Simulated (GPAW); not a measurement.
**Cost against accuracy in the optics of SrVO3**

How far do the settings move the optical read-outs of SrVO3?

Method: DFT, RPBE, plane-wave PAW (GPAW data sets), scalar-relativistic, RPA, optical limit, in GPAW 26.7.0.

## 1. Set-up

The structure is cubic, space group Pm-3m (No. 221). Conventional cell: a = 3.841 Å, b = 3.841 Å, c = 3.841 Å, α = 90.00°, β = 90.00°, γ = 90.00°. Sr has 12 O at 2.72 Å nearest. V has 6 O at 1.92 Å nearest. Nearest to O lie 2 V at 1.92 Å and 4 Sr at 2.72 Å. Farther neighbours and most contacts between anions are not listed.

Coordinates:

```cif
data_structure
_symmetry_space_group_name_H-M 'Pm-3m'
_symmetry_Int_Tables_number 221
_cell_length_a 3.8409
_cell_length_b 3.8409
_cell_length_c 3.8409
_cell_angle_alpha 90.000
_cell_angle_beta 90.000
_cell_angle_gamma 90.000
_cell_volume 56.66
loop_
_atom_site_label
_atom_site_type_symbol
_atom_site_symmetry_multiplicity
_atom_site_Wyckoff_symbol
_atom_site_fract_x
_atom_site_fract_y
_atom_site_fract_z
_atom_site_occupancy
Sr1 Sr 1 b 0.50000 0.50000 0.50000 1
V1 V 1 a 0.00000 0.00000 0.00000 1
O1 O 3 d 0.00000 0.00000 0.50000 1
```

## 2. Ground state

The self-consistent density comes first; it also tells whether there is a gap, which decides the occupations and the need for a Drude term.

This step: DFT, RPBE, plane-wave PAW (GPAW data sets), scalar-relativistic, ground state (GPAW 26.7.0).

The input, gs.py:

```python
from ase import Atoms
from ase.dft.bandgap import bandgap
from gpaw import GPAW, PW, FermiDirac

atoms = Atoms(['Sr', 'V', 'O', 'O', 'O'],
              cell=[[3.840900000000, 0.000000000000, 0.000000000000],
                    [0.000000000000, 3.840900000000, 0.000000000000],
                    [0.000000000000, 0.000000000000, 3.840900000000]],
              scaled_positions=[[0.500000000000, 0.500000000000, 0.500000000000],
                                [0.000000000000, 0.000000000000, 0.000000000000],
                                [0.000000000000, 0.000000000000, 0.500000000000],
                                [0.000000000000, 0.500000000000, 0.000000000000],
                                [0.500000000000, 0.000000000000, 0.000000000000]],
              pbc=[True, True, True])
atoms.set_initial_magnetic_moments([0.0, 2.0, 0.0, 0.0, 0.0])
atoms.calc = GPAW(mode=PW(450), xc='RPBE', kpts={'size': (6, 6, 6), 'gamma': True},
                  occupations=FermiDirac(0.05), maxiter=150, txt='gs.txt')
print('energy (eV)', atoms.get_potential_energy())
print('Fermi level (eV)', atoms.calc.get_fermi_level())
print('valence electrons', atoms.calc.get_number_of_electrons())
print('gap (eV)', bandgap(atoms.calc, output=None)[0])
print('direct gap (eV)', bandgap(atoms.calc, direct=True, output=None)[0])
print('moments', atoms.get_magnetic_moments().round(3).tolist())
atoms.calc.write('gs.gpw')
```

Run with:

```sh
> OMP_NUM_THREADS=1 python gs.py
```

Numbers of over 12 decimals in the logs are rounded to 6 here.

Log:

```text
__  _  _
 | _ |_)|_||  |
 |__||  | ||/\| - 26.7.0

Versions:
  Python: 3.12.14
  ASE:    3.29.0
  Numpy:  2.5.5
  Scipy:  1.18.1
  Libxc:  7.0.0

Input parameters:
  mode=PW(ecut=450.000000),
  kpts=MonkhorstPack(size=(6, 6, 6), gamma=True),
  maxiter=150,
  occupations=Occupations(name='fermi-dirac', width=0.05, fixmagmom=False),
  xc=XC(name='RPBE')

Diagonalizing LCAO Hamiltonian
Converting LCAO to pw mode
[...]
|         16 |         5.627 |     1.000 |         5.620 |     1.000 |
[...]
|         28 |        15.472 |     0.000 |        15.522 |     0.000 |
|         29 |        15.472 |     0.000 |        15.522 |     0.000 |

No gap
No difference between direct/indirect transitions

--- standard output ---
energy (eV) -34.437720
Fermi level (eV) 8.869900
valence electrons 41.0
gap (eV) 0.0
direct gap (eV) 0.0
moments [0.001, 0.467, -0.006, -0.006, -0.006]
[key lines of the parts left out:]
Converged in 13 steps
Free energy:     -34.443897
dipole moment: (-31.140749, -31.140749, -31.140749)  # |e|*Ang
```

It took 29 s on 1 thread of Arm Neoverse V2, shared host; peak memory 0.17 GiB.

Numbers from this step:

| Item | Value |
| --- | --- |
| energy | -34.44 eV |
| Fermi energy | 8.870 eV |
| electrons | 41 |
| site moments | 0.001, 0.467, -0.006, -0.006, -0.006 μB |

There are states at the Fermi level within the smearing, so the occupations stay smeared and the carriers get a Drude term.

## 3. Bands for the response

At the fixed density, many empty bands are solved on the mesh of the response, since the spectrum sums over them.

This step: DFT, RPBE, plane-wave PAW (GPAW data sets), scalar-relativistic, bands at fixed density (GPAW 26.7.0).

The input, nscf.py:

```python
from ase.dft.bandgap import bandgap
from gpaw import GPAW, FermiDirac

calc = GPAW('gs.gpw').fixed_density(kpts={'size': (8, 8, 8), 'gamma': True}, nbands=48, convergence={'bands': 42},
                                    occupations=FermiDirac(0.05), txt='nscf.txt')
print('gap (eV)', bandgap(calc, output=None)[0])
print('direct gap (eV)', bandgap(calc, direct=True, output=None)[0])
print('top band over the Fermi level (eV)', min(calc.get_eigenvalues(kpt=k)[41] for k in range(len(calc.get_ibz_k_points()))) - calc.get_fermi_level())
calc.write('full.gpw', mode='all')
```

Run with:

```sh
> OMP_NUM_THREADS=1 python nscf.py
```

Log:

```text
Diagonalizing LCAO Hamiltonian
Converting LCAO to pw mode
convergence criteria:
- Maximum integral of absolute [eigenst]ate change: 4e-08 eV^2 / valence electron
maximum number of iterations: 150

SCF iterations
|iter     |      energy | eigst |  dens |  magmom |
|iter:   1||             | +2.93 |       |  +0.4895|
|iter:   2||             | +1.84 |       |  +0.4895|
|iter:   3||             | +0.89 |       |  +0.4895|
[...]
|iter:  10||             | -6.31 |       |  +0.4895|
|iter:  11||             | -7.14 |       |  +0.4895|
|iter:  12||             | -7.74c|       |  +0.4895|
SCF steps: 12
  __  _  _
 | _ |_)|_||  |
 |__||  | ||/\| - 26.7.0

Versions:
  Python: 3.12.14
  ASE:    3.29.0
  Numpy:  2.5.5
  Scipy:  1.18.1
  Libxc:  7.0.0

Input parameters:
  mode=PW(ecut=450.000000),
  convergence={'bands': 42},
  gpts=array([20, 20, 20]),
  kpts=MonkhorstPack(size=(8, 8, 8), gamma=True),
  maxiter=150,
  nbands=48,
  occupations=Occupations(name='fermi-dirac', width=0.05, fixmagmom=False),
  parallel={},
  xc=XC(name='RPBE')

--- standard output ---
gap (eV) 0.0
direct gap (eV) 0.0
top band over the Fermi level (eV) 20.762140
```

Wall time 60 s (1 thread); peak memory 0.24 GiB.

## 4. Dielectric function, RPA

Transitions between filled and empty bands, summed over the zone, give the optical response, so mesh, band count and broadening shape it.

The induced potential is part of this response.

This step: DFT, RPBE, plane-wave PAW (GPAW data sets), scalar-relativistic, RPA, optical limit (GPAW 26.7.0).

The input, df.py:

```python
from gpaw.response.df import DielectricFunction

df = DielectricFunction('full.gpw', frequencies={'type': 'nonlinear', 'domega0': 0.03, 'omega2': 8},
                        ecut=80,
                        eta=0.1,
                        nbands=42,
                        rate=0.03,
                        txt='df.txt')
for direction in ['x']:
    df.get_dielectric_function(xc='RPA', direction=direction, filename=f'df_{direction}.csv')
```

Run with:

```sh
> OMP_NUM_THREADS=1 python df.py
```

Log:

```text
Using integrator: PointIntegrator
NonLinearFrequencyDescriptor(from 0.000 to 89.957 eV, 531 points)
Nonperiodic BCs:  [False False False]
Using integrator: PointIntegrator
NonLinearFrequencyDescriptor(from 0.000 to 89.957 eV, 531 points)
Nonperiodic BCs:  [False False False]
Using integrator: PointIntegrator

Calculating chi0 body with:
    Ground state adapter containing:
    Number of spins: 2
    Number of kpoints: 512
    Number of irreducible kpoints: 35
    Number of completely occupied states: 20
    Number of partially occupied states: 23

[...]
Integral kind: spectral function wings

Calculating drude chi0 with:
    Number of frequency points:531
    Plasma frequency decay rate: 0.03 eV

    Ground state adapter containing:
    Number of spins: 2
    Number of kpoints: 512
    Number of irreducible kpoints: 35
    Number of completely occupied states: 20
    Number of partially occupied states: 23

Symmetries of q_c:
    Direct symmetries (Uq -> q): 48
    Indirect symmetries (TUq -> q): 0
In total 48 allowed symmetries.

35 groups of equivalent kpoints. 93.1640625% reduction.

Integral kind: intraband
Plasma frequency:
[[4.69-0.j 0.  +0.j 0.  +0.j]
 [0.  -0.j 4.69-0.j 0.  +0.j]
 [0.  +0.j 0.  +0.j 4.69-0.j]]
```

Run time: 14 s. Hardware: 1 thread; peak memory 0.42 GiB.

This step gave:

- centre of weight of the strongest loss peak in the window: 2.011 eV

Sum at mesh points, not converged in k. Im ε, E ∥ x against photon energy; read off at these points:

```tsv
photon energy (eV)	Im ε, E ∥ x
0.50	15.1
1.00	1.97
1.50	0.714
2.00	0.741
2.50	0.531
3.00	2.97
3.30	5.37
3.50	4.88
3.85	7.07
4.00	5.74
4.50	4.07
5.00	2.56
5.50	2.91
6.00	2.68
6.50	2.46
7.00	3.64
7.32	4.36
7.50	3.70
8.00	2.87
8.50	2.98
9.00	3.49
9.22	3.76
9.50	3.18
10.00	3.26
10.10	3.38
10.50	2.40
11.00	1.78
11.50	2.03
12.00	2.39
12.50	2.03
13.00	1.33
13.50	0.991
14.00	0.743
14.50	0.660
```

## 5. Carrier damping, 0.4 eV

The carriers' scattering rate is a typed number in the Drude term.

df.py: that of step 4 with these lines changed.

```diff
@@ -6,3 +6,3 @@
                         nbands=42,
-                        rate=0.03,
+                        rate=0.4,
                         txt='df.txt')
```

Run with:

```sh
> OMP_NUM_THREADS=1 python df.py
```

Log:

```text
Using integrator: PointIntegrator
NonLinearFrequencyDescriptor(from 0.000 to 89.957 eV, 531 points)
Nonperiodic BCs:  [False False False]
Using integrator: PointIntegrator
NonLinearFrequencyDescriptor(from 0.000 to 89.957 eV, 531 points)
Nonperiodic BCs:  [False False False]
Using integrator: PointIntegrator

Calculating chi0 body with:
    Ground state adapter containing:
    Number of spins: 2
    Number of kpoints: 512
    Number of irreducible kpoints: 35
    Number of completely occupied states: 20
    Number of partially occupied states: 23

[...]
Integral kind: spectral function wings

Calculating drude chi0 with:
    Number of frequency points:531
    Plasma frequency decay rate: 0.4 eV

    Ground state adapter containing:
    Number of spins: 2
    Number of kpoints: 512
    Number of irreducible kpoints: 35
    Number of completely occupied states: 20
    Number of partially occupied states: 23

Symmetries of q_c:
    Direct symmetries (Uq -> q): 48
    Indirect symmetries (TUq -> q): 0
In total 48 allowed symmetries.

35 groups of equivalent kpoints. 93.1640625% reduction.

Integral kind: intraband
Plasma frequency:
[[4.69-0.j 0.  +0.j 0.  +0.j]
 [0.  -0.j 4.69-0.j 0.  +0.j]
 [0.  +0.j 0.  +0.j 4.69-0.j]]
```

Run time: 14 s. Hardware: 1 thread; peak memory 0.42 GiB.

The runs together. Table of Im ε by photon energy; read off at these points:

```tsv
photon energy (eV)	base run	carrier damping, 0.4 eV
0.50	15.1	-
1.00	1.97	-
1.50	0.714	4.87
2.00	0.741	2.61
2.50	0.531	1.52
3.00	2.97	3.55
3.30	5.37	5.81
3.50	4.88	5.25
3.85	7.07	7.35
4.00	5.74	5.99
4.50	4.07	4.25
5.00	2.56	2.69
5.50	2.91	3.01
6.00	2.68	2.75
6.50	2.46	2.52
7.00	3.64	3.69
7.32	4.36	4.40
7.50	3.70	3.74
8.00	2.87	2.90
8.50	2.98	3.01
9.00	3.49	3.52
9.22	3.76	3.78
9.50	3.18	3.20
10.00	3.26	3.27
10.10	3.38	3.39
10.50	2.40	2.41
11.00	1.78	1.79
11.50	2.03	2.04
12.00	2.39	2.40
12.50	2.03	2.04
13.00	1.33	1.33
13.50	0.991	0.997
14.00	0.743	0.749
14.50	0.660	0.666
```

## 6. A changed input

In this try the input is made faulty on purpose, to show what that does.

The input, df.py:

```python
from gpaw.response.df import DielectricFunction

df = DielectricFunction('full.gpw', frequencies={'type': 'nonlinear', 'domega0': 0.03, 'omega2': 8},
                        ecut=1,
                        eta=0.1,
                        nbands=42,
                        rate=0.03,
                        txt='df.txt')
for direction in ['x']:
    df.get_dielectric_function(xc='RPA', direction=direction, filename=f'df_{direction}.csv')
```

Run with:

```sh
> OMP_NUM_THREADS=1 python df.py
```

Log:

```text
Using integrator: PointIntegrator
NonLinearFrequencyDescriptor(from 0.000 to 89.957 eV, 531 points)
Nonperiodic BCs:  [False False False]
Using integrator: PointIntegrator
NonLinearFrequencyDescriptor(from 0.000 to 89.957 eV, 531 points)
Nonperiodic BCs:  [False False False]
Using integrator: PointIntegrator

Calculating chi0 body with:
    Ground state adapter containing:
    Number of spins: 2
    Number of kpoints: 512
    Number of irreducible kpoints: 35
    Number of completely occupied states: 20
    Number of partially occupied states: 23

    Linear response parametrization:
    q_c: [0.0, 0.0, 0.0]
    Number of frequency points: 531
    Planewave cutoff: 1.0
    Number of bands: 42
    Number of planewaves: 1
    Broadening (eta): 0.1

Integrating chi0 body.

Symmetries of q_c:
    Direct symmetries (Uq -> q): 48
    Indirect symmetries (TUq -> q): 0
In total 48 allowed symmetries.

35 groups of equivalent kpoints. 93.1640625% reduction.

Integral kind: spectral function

Calculating chi0 optical extensions with:
    Ground state adapter containing:
    Number of spins: 2
    Number of kpoints: 512
    Number of irreducible kpoints: 35
    Number of completely occupied states: 20
    Number of partially occupied states: 23

    Linear response parametrization:
    Number of frequency points: 531
    Planewave cutoff: 1.0
    Number of bands: 42
    Number of planewaves: 1
    Broadening (eta): 0.1
Integrating chi0 head and wings.

Symmetries of q_c:
    Direct symmetries (Uq -> q): 48
    Indirect symmetries (TUq -> q): 0
In total 48 allowed symmetries.

35 groups of equivalent kpoints. 93.1640625% reduction.

Integral kind: spectral function wings

Calculating drude chi0 with:
    Number of frequency points:531
    Plasma frequency decay rate: 0.03 eV

    Ground state adapter containing:
    Number of spins: 2
    Number of kpoints: 512
    Number of irreducible kpoints: 35
    Number of completely occupied states: 20
    Number of partially occupied states: 23

Symmetries of q_c:
    Direct symmetries (Uq -> q): 48
    Indirect symmetries (TUq -> q): 0
In total 48 allowed symmetries.

35 groups of equivalent kpoints. 93.1640625% reduction.

Integral kind: intraband
Plasma frequency:
[[4.69-0.j 0.  +0.j 0.  +0.j]
 [0.  -0.j 4.69-0.j 0.  +0.j]
 [0.  +0.j 0.  +0.j 4.69-0.j]]
```

Wall time 11 s (1 thread); peak memory 0.27 GiB.

The run finished. A setting was moved off its sound value on purpose, so it serves as a test and not as the result.

The fault put into the input: a local-field cutoff so low that hardly any G vector is left.

The base run's input doesn't have this fault.

The centre of weight of the strongest loss peak goes from 2.01 to 1.98 eV, at about the same cost with the bands' step included (this step alone took 11 s, against 14 s).

The Im ε has structure finer than the step of the table below, so its rows give means over 0.5 eV, whole bins alone (the curve runs from 0.305 to 15.0 eV). Peaks (eV: height): sound run 3.85: 7.07, 5.66: 3.13, 7.32: 4.37, 9.22: 3.76, 11.71: 2.59; this run 3.85: 7.18, 7.32: 4.27, 9.22: 3.98, 10.03: 3.73, 11.71: 3.02.

The runs together. The Im ε by photon energy; means over each step:

```tsv
photon energy (eV)	sound run	this run
1.0	2.24	2.24
1.5	0.743	0.745
2.0	0.633	0.639
2.5	0.621	0.639
3.0	3.00	3.16
3.5	5.40	5.62
4.0	5.81	5.81
4.5	4.06	4.01
5.0	2.71	2.68
5.5	2.80	2.78
6.0	2.69	2.66
6.5	2.88	2.82
7.0	3.84	3.74
7.5	3.63	3.59
8.0	2.95	3.05
8.5	3.10	3.32
9.0	3.57	3.80
9.5	3.22	3.44
10.0	3.05	3.34
10.5	2.39	2.52
11.0	1.83	2.05
11.5	2.10	2.57
12.0	2.31	2.40
12.5	1.99	1.92
13.0	1.39	1.17
13.5	0.995	0.929
14.0	0.774	0.719
14.5	0.637	0.612
```

## 7. Coarser mesh, 6×6×6

A change of the response mesh tests the sum over the zone.

This step: DFT, RPBE, plane-wave PAW (GPAW data sets), scalar-relativistic, bands at fixed density (GPAW 26.7.0).

nscf.py: that of step 3 with these lines changed.

```diff
@@ -3,3 +3,3 @@
 
-calc = GPAW('gs.gpw').fixed_density(kpts={'size': (8, 8, 8), 'gamma': True}, nbands=48, convergence={'bands': 42},
+calc = GPAW('gs.gpw').fixed_density(kpts={'size': (6, 6, 6), 'gamma': True}, nbands=48, convergence={'bands': 42},
                                     occupations=FermiDirac(0.05), txt='nscf.txt')
```

Run with:

```sh
> OMP_NUM_THREADS=1 python nscf.py
```

Log:

```text
Diagonalizing LCAO Hamiltonian
Converting LCAO to pw mode
convergence criteria:
- Maximum integral of absolute [eigenst]ate change: 4e-08 eV^2 / valence electron
maximum number of iterations: 150

SCF iterations
|iter     |      energy | eigst |  dens |  magmom |
|iter:   1||             | +2.93 |       |  +0.4895|
|iter:   2||             | +1.82 |       |  +0.4895|
|iter:   3||             | +0.89 |       |  +0.4895|
[...]
|iter:  10||             | -6.08 |       |  +0.4895|
|iter:  11||             | -7.01 |       |  +0.4895|
|iter:  12||             | -7.66c|       |  +0.4895|
SCF steps: 12
  __  _  _
 | _ |_)|_||  |
 |__||  | ||/\| - 26.7.0

Versions:
  Python: 3.12.14
  ASE:    3.29.0
  Numpy:  2.5.5
  Scipy:  1.18.1
  Libxc:  7.0.0

Input parameters:
  mode=PW(ecut=450.000000),
  convergence={'bands': 42},
  gpts=array([20, 20, 20]),
  kpts=MonkhorstPack(size=(6, 6, 6), gamma=True),
  maxiter=150,
  nbands=48,
  occupations=Occupations(name='fermi-dirac', width=0.05, fixmagmom=False),
  parallel={},
  xc=XC(name='RPBE')

--- standard output ---
gap (eV) 0.0
direct gap (eV) 0.0
top band over the Fermi level (eV) 20.923454
```

The job ended after 35 s (1 thread; peak memory 0.21 GiB).

## 8. Dielectric function on the coarser mesh, 6×6×6

This step: DFT, RPBE, plane-wave PAW (GPAW data sets), scalar-relativistic, RPA, optical limit (GPAW 26.7.0).

df.py: that of step 6 with these lines changed.

```diff
@@ -3,3 +3,3 @@
 df = DielectricFunction('full.gpw', frequencies={'type': 'nonlinear', 'domega0': 0.03, 'omega2': 8},
-                        ecut=1,
+                        ecut=80,
                         eta=0.1,
```

Run with:

```sh
> OMP_NUM_THREADS=1 python df.py
```

Log:

```text
Using integrator: PointIntegrator
NonLinearFrequencyDescriptor(from 0.000 to 89.005 eV, 530 points)
Nonperiodic BCs:  [False False False]
Using integrator: PointIntegrator
NonLinearFrequencyDescriptor(from 0.000 to 89.005 eV, 530 points)
Nonperiodic BCs:  [False False False]
Using integrator: PointIntegrator

Calculating chi0 body with:
    Ground state adapter containing:
    Number of spins: 2
    Number of kpoints: 216
    Number of irreducible kpoints: 20
    Number of completely occupied states: 20
    Number of partially occupied states: 23

[...]
Integral kind: spectral function wings

Calculating drude chi0 with:
    Number of frequency points:530
    Plasma frequency decay rate: 0.03 eV

    Ground state adapter containing:
    Number of spins: 2
    Number of kpoints: 216
    Number of irreducible kpoints: 20
    Number of completely occupied states: 20
    Number of partially occupied states: 23

Symmetries of q_c:
    Direct symmetries (Uq -> q): 48
    Indirect symmetries (TUq -> q): 0
In total 48 allowed symmetries.

20 groups of equivalent kpoints. 90.740741% reduction.

Integral kind: intraband
Plasma frequency:
[[3.5+0.j 0. +0.j 0. +0.j]
 [0. +0.j 3.5+0.j 0. +0.j]
 [0. +0.j 0. +0.j 3.5+0.j]]
```

Run time: 9.3 s. Hardware: 1 thread; peak memory 0.42 GiB.

Numbers from this step:

| Quantity | Value |
| --- | --- |
| centre of weight of the strongest loss peak in the window | 1.584 eV |

The sum runs over mesh points 0.27 Å⁻¹ apart with no interpolation, so peaks are partly noise of the mesh, and the Drude plasma energy, a sum over the Fermi surface, isn't converged.

The Im ε has structure finer than the step of the table below, so its rows give means over 0.5 eV, whole bins alone (the curve runs from 0.305 to 15.0 eV). Peaks (eV: height): base run 3.85: 7.07, 5.66: 3.13, 7.32: 4.37, 9.22: 3.76, 11.71: 2.59; dielectric function on the coarser mesh, 6×6×6 3.43: 6.79, 3.94: 6.85, 5.97: 3.50, 7.91: 4.92, 8.64: 4.23, 9.62: 3.46, 11.87: 2.57.

The runs together. Im ε against photon energy; means over each step:

```tsv
photon energy (eV)	base run	dielectric function on the coarser mesh, 6×6×6
1.0	2.24	1.55
1.5	0.743	0.560
2.0	0.633	0.604
2.5	0.621	0.506
3.0	3.00	2.43
3.5	5.40	6.29
4.0	5.81	5.98
4.5	4.06	3.69
5.0	2.71	3.78
5.5	2.80	1.93
6.0	2.69	3.04
6.5	2.88	2.94
7.0	3.84	3.13
7.5	3.63	2.91
8.0	2.95	3.97
8.5	3.10	3.58
9.0	3.57	3.38
9.5	3.22	3.00
10.0	3.05	2.82
10.5	2.39	2.61
11.0	1.83	1.84
11.5	2.10	2.04
12.0	2.31	2.33
12.5	1.99	1.99
13.0	1.39	1.37
13.5	0.995	1.01
14.0	0.774	0.788
14.5	0.637	0.630
```

The centre of weight of the strongest loss peak goes from 2.01 to 1.58 eV, in 59 % of the base run's time with the bands' step included (this step alone took 9.3 s, against 14 s).

## 9. Results

- centre of weight of the strongest loss peak in the window, first axis: 2.01 eV

What this shows: The centre of weight of the loss peak moves in “dielectric function on the coarser mesh, 6×6×6” (-21 %). The carriers' damping of 0.03 eV is typed, not computed; it shapes the response at the lowest energies. The magnetic state comes from one start and need not be the lowest. In this version of GPAW the matrix elements of the optical limit are incomplete, which can lower ε − 1 by up to a tenth where first-row anions or d states rule, and shift it by more in d metals. GPAW's carrier term has the form −ωp²/(ω + i·rate)², which damps like twice the rate and fails at low energy, so the curves leave the lowest energies out. In the base run the sum runs over mesh points 0.20 Å⁻¹ apart with no interpolation, so peaks are partly noise of the mesh, and the Drude plasma energy, a sum over the Fermi surface, isn't converged.

[Machine, clock and banner lines and Python warnings are left out of the logs.]

[Logs are printed without paths, hosts, clocks, repeated set-up lines and the standing remarks that a program may print on its own settings, such as how far it seeks lower states.]

[Hosts, paths, dates, database ids (printed as entryN), source tags and the programs' standing remarks are cut or masked in the printed files.]
